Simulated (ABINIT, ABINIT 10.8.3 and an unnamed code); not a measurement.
# NaAsF6 (Fm-3m): one GW calculation in two programs

Aim: repeat a many-body step on NaAsF6 (Fm-3m) in a second program.

Main program and level: ABINIT 10.8.3 and the unnamed code; LDA and many-body steps on it, plane waves.

Report form: the programs' logs are mostly left out.

## (1) The structure

It takes space group Fm-3m (No. 225, cubic). The conventional cell has a = 7.966 Å, b = 7.966 Å, c = 7.966 Å, α = 90.00°, β = 90.00°, γ = 90.00°. Nearest to Na lie 6 F at 2.24 Å. As has 6 F at 1.74 Å nearest. Nearest to F lie 1 As at 1.74 Å and 1 Na at 2.24 Å. Farther neighbours and most contacts between anions are not listed.

The cell and positions are those that the Materials Project relaxed with its own functionals (PBE, PBE+U or r2SCAN), kept fixed.

## (2) Empty states on the mesh, 2×2×2 mesh, 260 bands

This step: ABINIT 10.8.3; DFT, LDA, plane waves, norm-conserving pseudopotentials.

The sums over transitions need many empty states on a uniform mesh; this step solves for them.

Input file run.abi:

```
acell 3*1.0 Angstrom
rprim 
  -0.000000000000 3.983049320000 3.983049320000
  3.983049320000 -0.000000000000 3.983049320000
  3.983049320000 3.983049320000 0.000000000000
ntypat 3
znucl 11 33 9
natom 8
typat 1 2 3 3 3 3 3 3
xred 
  0.500000000000 0.500000000000 0.500000000000
  0.000000000000 0.000000000000 0.000000000000
  0.781629880000 0.781629880000 0.218370120000
  0.218370120000 0.781629880000 0.218370120000
  0.781629880000 0.218370120000 0.218370120000
  0.218370120000 0.218370120000 0.781629880000
  0.781629880000 0.218370120000 0.781629880000
  0.218370120000 0.781629880000 0.781629880000
pp_dirpath "pseudos"
pseudos "Na.upf, As.upf, F.upf"
ecut 38
ngkpt 2 2 2
nshiftk 1
shiftk 0 0 0
kptopt 1
chksymbreak 0
iscf -2
irdden 1
istwfk *1
nband 260
nbdbuf 22
tolwfr 1e-09
nstep 60
prtvol 0
indata_prefix "in"
outdata_prefix "out"
tmpdata_prefix "tmp"
```

Run with:

```sh
$ OMP_NUM_THREADS=1 mpirun -n 4 abinit run.abi > log
```

Numbers from this step:

| Property | Result |
| --- | --- |
| gap | 5.286 eV |
| k of the valence top | 0, 0, 0 |
| k of the conduction bottom | 0, 0, 0 |
| least direct gap | 5.286 eV |
| k points computed | 3 |
| lowest point of the top converged band, above the valence top | 80.3345 eV |

On this mesh the gap is 5.286 eV.

The density comes from a self-consistent run that is not shown.

## (3) Screening, 2×2×2 mesh, 116 bands, screening to 114.3 eV

The RPA dielectric matrix is built and inverted for each q.

This step: RPA screening on LDA, plane waves, norm-conserving pseudopotentials.

run.abi, as its differences from that of step 2:

```diff
@@ -26,10 +26,11 @@
 chksymbreak 0
-iscf -2
-irdden 1
 istwfk *1
-nband 260
-nbdbuf 22
-tolwfr 1e-09
-nstep 60
-prtvol 0
+occopt 1
+irdwfk 1
+optdriver 3
+nband 116
+ecuteps 4.2
+inclvkb 2
+awtr 1
+symchi 1
 indata_prefix "in"
```

Numbers from this step:

```yaml
eps_infinity_with_local_fields_on_this_mesh_along_the_program_s_q_direction: 1.734
the_same_without_local_fields: 1.915
plasma_frequency: 26.83 eV
plane_waves_in_the_screening_matrix: 339
```

Local fields lower ε∞ by 9 %. On a Γ-centred mesh this coarse the value itself is usually too large, while a short band sum pulls it down.

## (4) ABINIT, norm-conserving, Godby-Needs plasmon pole

The self-energy is evaluated for the states that the input lists, and the levels follow from it, in one-shot runs by the linearised quasiparticle equation.

This step: G0W0 on LDA, plane waves, norm-conserving pseudopotentials.

run.abi, as its differences from that of step 3:

```diff
@@ -29,8 +29,15 @@
 irdwfk 1
-optdriver 3
+optdriver 4
 nband 116
+gwcalctyp 0
+ecutsigx 38
+symsigma 1
+nkptgw 1
+kptgw 
+  0.0000000000 0.0000000000 0.0000000000
+bdgw 
+  31 35
 ecuteps 4.2
-inclvkb 2
-awtr 1
-symchi 1
+irdscr 1
+ppmodel 1
 indata_prefix "in"
```

This step gave:

| Property | Result |
| --- | --- |
| G0W0 gap on the points computed | 10.54 eV |
| starting gap on the mesh | 5.286 eV |
| k of the valence top | 0, 0, 0 |
| k of the conduction bottom | 0, 0, 0 |
| Z at the valence top | 0.826 |
| Z at the conduction bottom | 0.881 |
| least direct G0W0 gap on the computed points | 10.54 eV |

The gap on the mesh goes from 5.29 eV to 10.54 eV, a correction of +5.25 eV.

## (5) Screening, 2×2×2 mesh, 116 bands, screening to 114.3 eV

This step: RPA screening on LDA, plane waves, norm-conserving pseudopotentials.

run.abi, as its differences from that of step 4:

```diff
@@ -29,15 +29,14 @@
 irdwfk 1
-optdriver 4
+optdriver 3
 nband 116
-gwcalctyp 0
-ecutsigx 38
-symsigma 1
-nkptgw 1
-kptgw 
-  0.0000000000 0.0000000000 0.0000000000
-bdgw 
-  31 35
 ecuteps 4.2
-irdscr 1
-ppmodel 1
+inclvkb 2
+awtr 1
+symchi 1
+gwcalctyp 2
+nfreqre 16
+freqremax 40 eV
+nfreqim 8
+spmeth 1
+nomegasf 120
 indata_prefix "in"
```

This step gave:

```
ε∞ with local fields, on this mesh, along the program's q direction : 1.735
the same without local fields                                       : 1.916
plasma frequency                                                    : 26.83 eV
plane waves in the screening matrix                                 : 339
```

## (6) ABINIT, norm-conserving, contour deformation

This step: G0W0 on LDA, plane waves, norm-conserving pseudopotentials.

run.abi, as its differences from that of step 5:

```diff
@@ -29,14 +29,14 @@
 irdwfk 1
-optdriver 3
+optdriver 4
 nband 116
+gwcalctyp 2
+ecutsigx 38
+symsigma 1
+nkptgw 1
+kptgw 
+  0.0000000000 0.0000000000 0.0000000000
+bdgw 
+  31 35
 ecuteps 4.2
-inclvkb 2
-awtr 1
-symchi 1
-gwcalctyp 2
-nfreqre 16
-freqremax 40 eV
-nfreqim 8
-spmeth 1
-nomegasf 120
+irdscr 1
 indata_prefix "in"
```

Numbers from this step:

| Quantity | Value |
| --- | --- |
| G0W0 gap on the points computed | 10.50 eV |
| starting gap on the mesh | 5.286 eV |
| k of the valence top | 0, 0, 0 |
| k of the conduction bottom | 0, 0, 0 |
| Z at the valence top | 0.813 |
| Z at the conduction bottom | 0.878 |
| least direct G0W0 gap on the computed points | 10.50 eV |

Against G0W0 in ABINIT (2×2×2 mesh, 116 bands, screening to 114.3 eV, Godby-Needs plasmon pole), the gap moves by −0.037 eV.

## (7) the unnamed code, norm-conserving, Godby-Needs plasmon pole

This step: unnamed code; G0W0 on LDA, plane waves, norm-conserving pseudopotentials.

Now the one-shot GW correction: screening in the RPA, then the self-energy of the levels asked for.

Input file input.yaml:

```yaml
crystal:
  lattice:
    - [0.0, 3.98304932, 3.98304932]
    - [3.98304932, 0.0, 3.98304932]
    - [3.98304932, 3.98304932, 0.0]
  atoms:
    - { symbol: Na, position: [0.5, 0.5, 0.5] }
    - { symbol: As, position: [0.0, 0.0, 0.0] }
    - { symbol: F, position: [0.78162988, 0.78162988, 0.21837012] }
    - { symbol: F, position: [0.21837012, 0.78162988, 0.21837012] }
    - { symbol: F, position: [0.78162988, 0.21837012, 0.21837012] }
    - { symbol: F, position: [0.21837012, 0.21837012, 0.78162988] }
    - { symbol: F, position: [0.78162988, 0.21837012, 0.78162988] }
    - { symbol: F, position: [0.21837012, 0.78162988, 0.78162988] }
kpoints:
  mp_grid: { grid: [2, 2, 2] }
hamiltonian:
  xc: lda
  pseudopotentials: { kind: nc, accuracy: standard }
scf:
  occupations: { method: fixed }
gw:
  n_empty_bands: 83
  ecut_chi: 114.29
  qp_bands: [v2, c2]
  qp_kpoints: [[0.0, 0.0, 0.0]]
  screening: { model: godby_needs }
  pair_densities: pseudo
  plasmon_pole_fit_frequency: 26.8343
basis:
  ecutwfc: 1034.03
```

Run with:

```sh
$ dft run input.yaml --threads 4 --pin off --max-ram 5529MiB --backend cpu --events-out ev --progress --plain --runs-dir out
```

The job ended after 4.5 s (4 threads; peak memory 0.68 GiB).

This step gave:

* G0W0 gap on the points computed: 10.75 eV
* starting gap on the mesh: 5.285 eV
* Z at the valence top: 0.8213
* Z at the conduction bottom: 0.8752
* k of the valence top: 0, 0, 0
* k of the conduction bottom: 0, 0, 0
* gap by the linearised equation: 10.79 eV

Against G0W0 in ABINIT (2×2×2 mesh, 116 bands, screening to 114.3 eV, Godby-Needs plasmon pole), the gap moves by +0.207 eV.

## (8) the unnamed code, PAW, contour deformation

This step: G0W0 on LDA, plane waves, PAW.

input.yaml, as its differences from that of step 7:

```diff
@@ -18,3 +18,2 @@
   xc: lda
-  pseudopotentials: { kind: nc, accuracy: standard }
 scf:
@@ -26,6 +25,2 @@
   qp_kpoints: [[0.0, 0.0, 0.0]]
-  screening: { model: godby_needs }
-  pair_densities: pseudo
-  plasmon_pole_fit_frequency: 26.8343
-basis:
-  ecutwfc: 1034.03
+  screening: { model: contour_deformation }
```

The job ended after 2.1 s (4 threads; peak memory 0.42 GiB).

Numbers from this step:

* G0W0 gap on the points computed: 10.96 eV
* starting gap on the mesh: 5.345 eV
* Z at the valence top: 0.8032
* Z at the conduction bottom: 0.8694
* k of the valence top: 0, 0, 0
* k of the conduction bottom: 0, 0, 0
* gap by the linearised equation: 11.08 eV

Against G0W0 in ABINIT (2×2×2 mesh, 116 bands, screening to 114.3 eV, contour deformation), the gap moves by +0.458 eV.

## (9) the unnamed code, norm-conserving, contour deformation

This step: G0W0 on LDA, plane waves, norm-conserving pseudopotentials.

input.yaml, as its differences from that of step 8:

```diff
@@ -18,2 +18,3 @@
   xc: lda
+  pseudopotentials: { kind: nc, accuracy: standard }
 scf:
@@ -26 +27,4 @@
   screening: { model: contour_deformation }
+  pair_densities: pseudo
+basis:
+  ecutwfc: 1034.03
```

Elapsed: 4.6 s, on 4 threads; peak memory 0.68 GiB; 17 s of CPU time.

This step gave:

* G0W0 gap on the points computed: 10.63 eV
* starting gap on the mesh: 5.285 eV
* k of the valence top: 0, 0, 0
* k of the conduction bottom: 0, 0, 0
* gap by the linearised equation: 10.74 eV

Against G0W0 in ABINIT (2×2×2 mesh, 116 bands, screening to 114.3 eV, contour deformation), the gap moves by +0.124 eV.

## (10) The runs together

Times are wall times on the hardware named with each run, good to a factor of about two.

```csv
run,mesh,bands,screening cutoff (eV),DFT gap (eV),gap on the mesh (eV),direct (eV),ε∞ used,time
"ABINIT, norm-conserving, Godby-Needs plasmon pole",2×2×2,116,114.3,5.286,10.539,10.539,1.73,-
"ABINIT, norm-conserving, contour deformation",2×2×2,116,114.3,5.286,10.502,10.502,1.73,-
"unnamed code, norm-conserving, Godby-Needs plasmon pole",2×2×2,116,114.29,5.285,10.746,-,1.74,4.5 s
"unnamed code, PAW, contour deformation",2×2×2,116,114.29,5.345,10.960,-,1.74,2.1 s
"unnamed code, norm-conserving, contour deformation",2×2×2,116,114.29,5.285,10.626,-,1.74,4.6 s
```

## (11) What came out

```
ABINIT, norm-conserving, Godby-Needs plasmon pole : 10.539 eV
ABINIT, norm-conserving, contour deformation      : 10.502 eV
unnamed code, norm-conserving, Godby-Needs plasmon pole : 10.746 eV
unnamed code, PAW, contour deformation                  : 10.960 eV
unnamed code, norm-conserving, contour deformation      : 10.626 eV
known limits                                      : not at the basis limit; exchange with frozen shells missing; no spin-orbit coupling; coarse k mesh
```

In words: unnamed code, norm-conserving, Godby-Needs plasmon pole lies +0.207 eV from ABINIT, norm-conserving, Godby-Needs plasmon pole; the starts differ by −0.002 eV and the shifts by +0.208 eV. The unnamed code solves the quasiparticle equation for its root while ABINIT linearises it; linearised, the unnamed code gives 10.793 eV, +0.254 eV from ABINIT. The unnamed code, PAW, contour deformation lies +0.458 eV from ABINIT, norm-conserving, contour deformation; the starts differ by +0.059 eV and the shifts by +0.400 eV. The unnamed code solves the quasiparticle equation for its root while ABINIT linearises it; linearised, the unnamed code gives 11.077 eV, +0.575 eV from ABINIT. The unnamed code, norm-conserving, contour deformation lies +0.124 eV from ABINIT, norm-conserving, contour deformation; the starts differ by −0.002 eV and the shifts by +0.125 eV. The unnamed code solves the quasiparticle equation for its root while ABINIT linearises it; linearised, the unnamed code gives 10.737 eV, +0.235 eV from ABINIT. Rows with PAW differ in potentials and in the treatment of core-valence exchange; only pairs with norm-conserving files and the same frequency model test the programs themselves. The unnamed code builds its density on the GW mesh itself and its time holds the whole chain; ABINIT read a density from a denser mesh. Bands and cutoff are finite, so the gap is not at the basis limit. The miss can reach some tenths of an eV and take either sign; the mesh is an error of its own. In the G0W0 runs levels were corrected at 1 k point alone, so a gap called «on the mesh» is the least over those, and an edge elsewhere would be missed. The 2×2×2 mesh is coarse for this cell (its supercell is 11 Å along the shortest edge). The RPA ε∞ on it, from the LDA start, is 1.74; such meshes misread the long-range screening, most where the gap is narrow. The norm-conserving file of at least one element keeps a d shell over frozen s and p shells of the same row. Exchange with those shells is missing from the self-energy, an error of 0.3 to 0.9 eV in cases checked, whose sign depends on which edge lies on those atoms. The many-body steps are scalar-relativistic: spin-orbit coupling is not in them.

[Paths, hosts, dates, memory and timing lines, banners, echoed tables and standing remarks are left out of the program output.]

[Logs are printed without paths, hosts, clocks, repeated set-up lines and the standing remarks that a program may print on its own settings, such as how far it seeks lower states.]

[Runs of the session that timed out or met a known fault of the program may be left out.]

[Hosts, paths, dates, database ids (printed as entryN), source tags and the programs' standing remarks are cut or masked in the printed files.]

[G0W0 gaps are taken among the corrected bands and points alone; a level outside them can change the order at an edge.]

[Where the unnamed code stands beside ABINIT at settings called matched, ABINIT's density can come from a denser mesh and the files from another edition; pairs whose starting gaps differed by over 0.03 eV were left out, so agreement reads better than it is.]
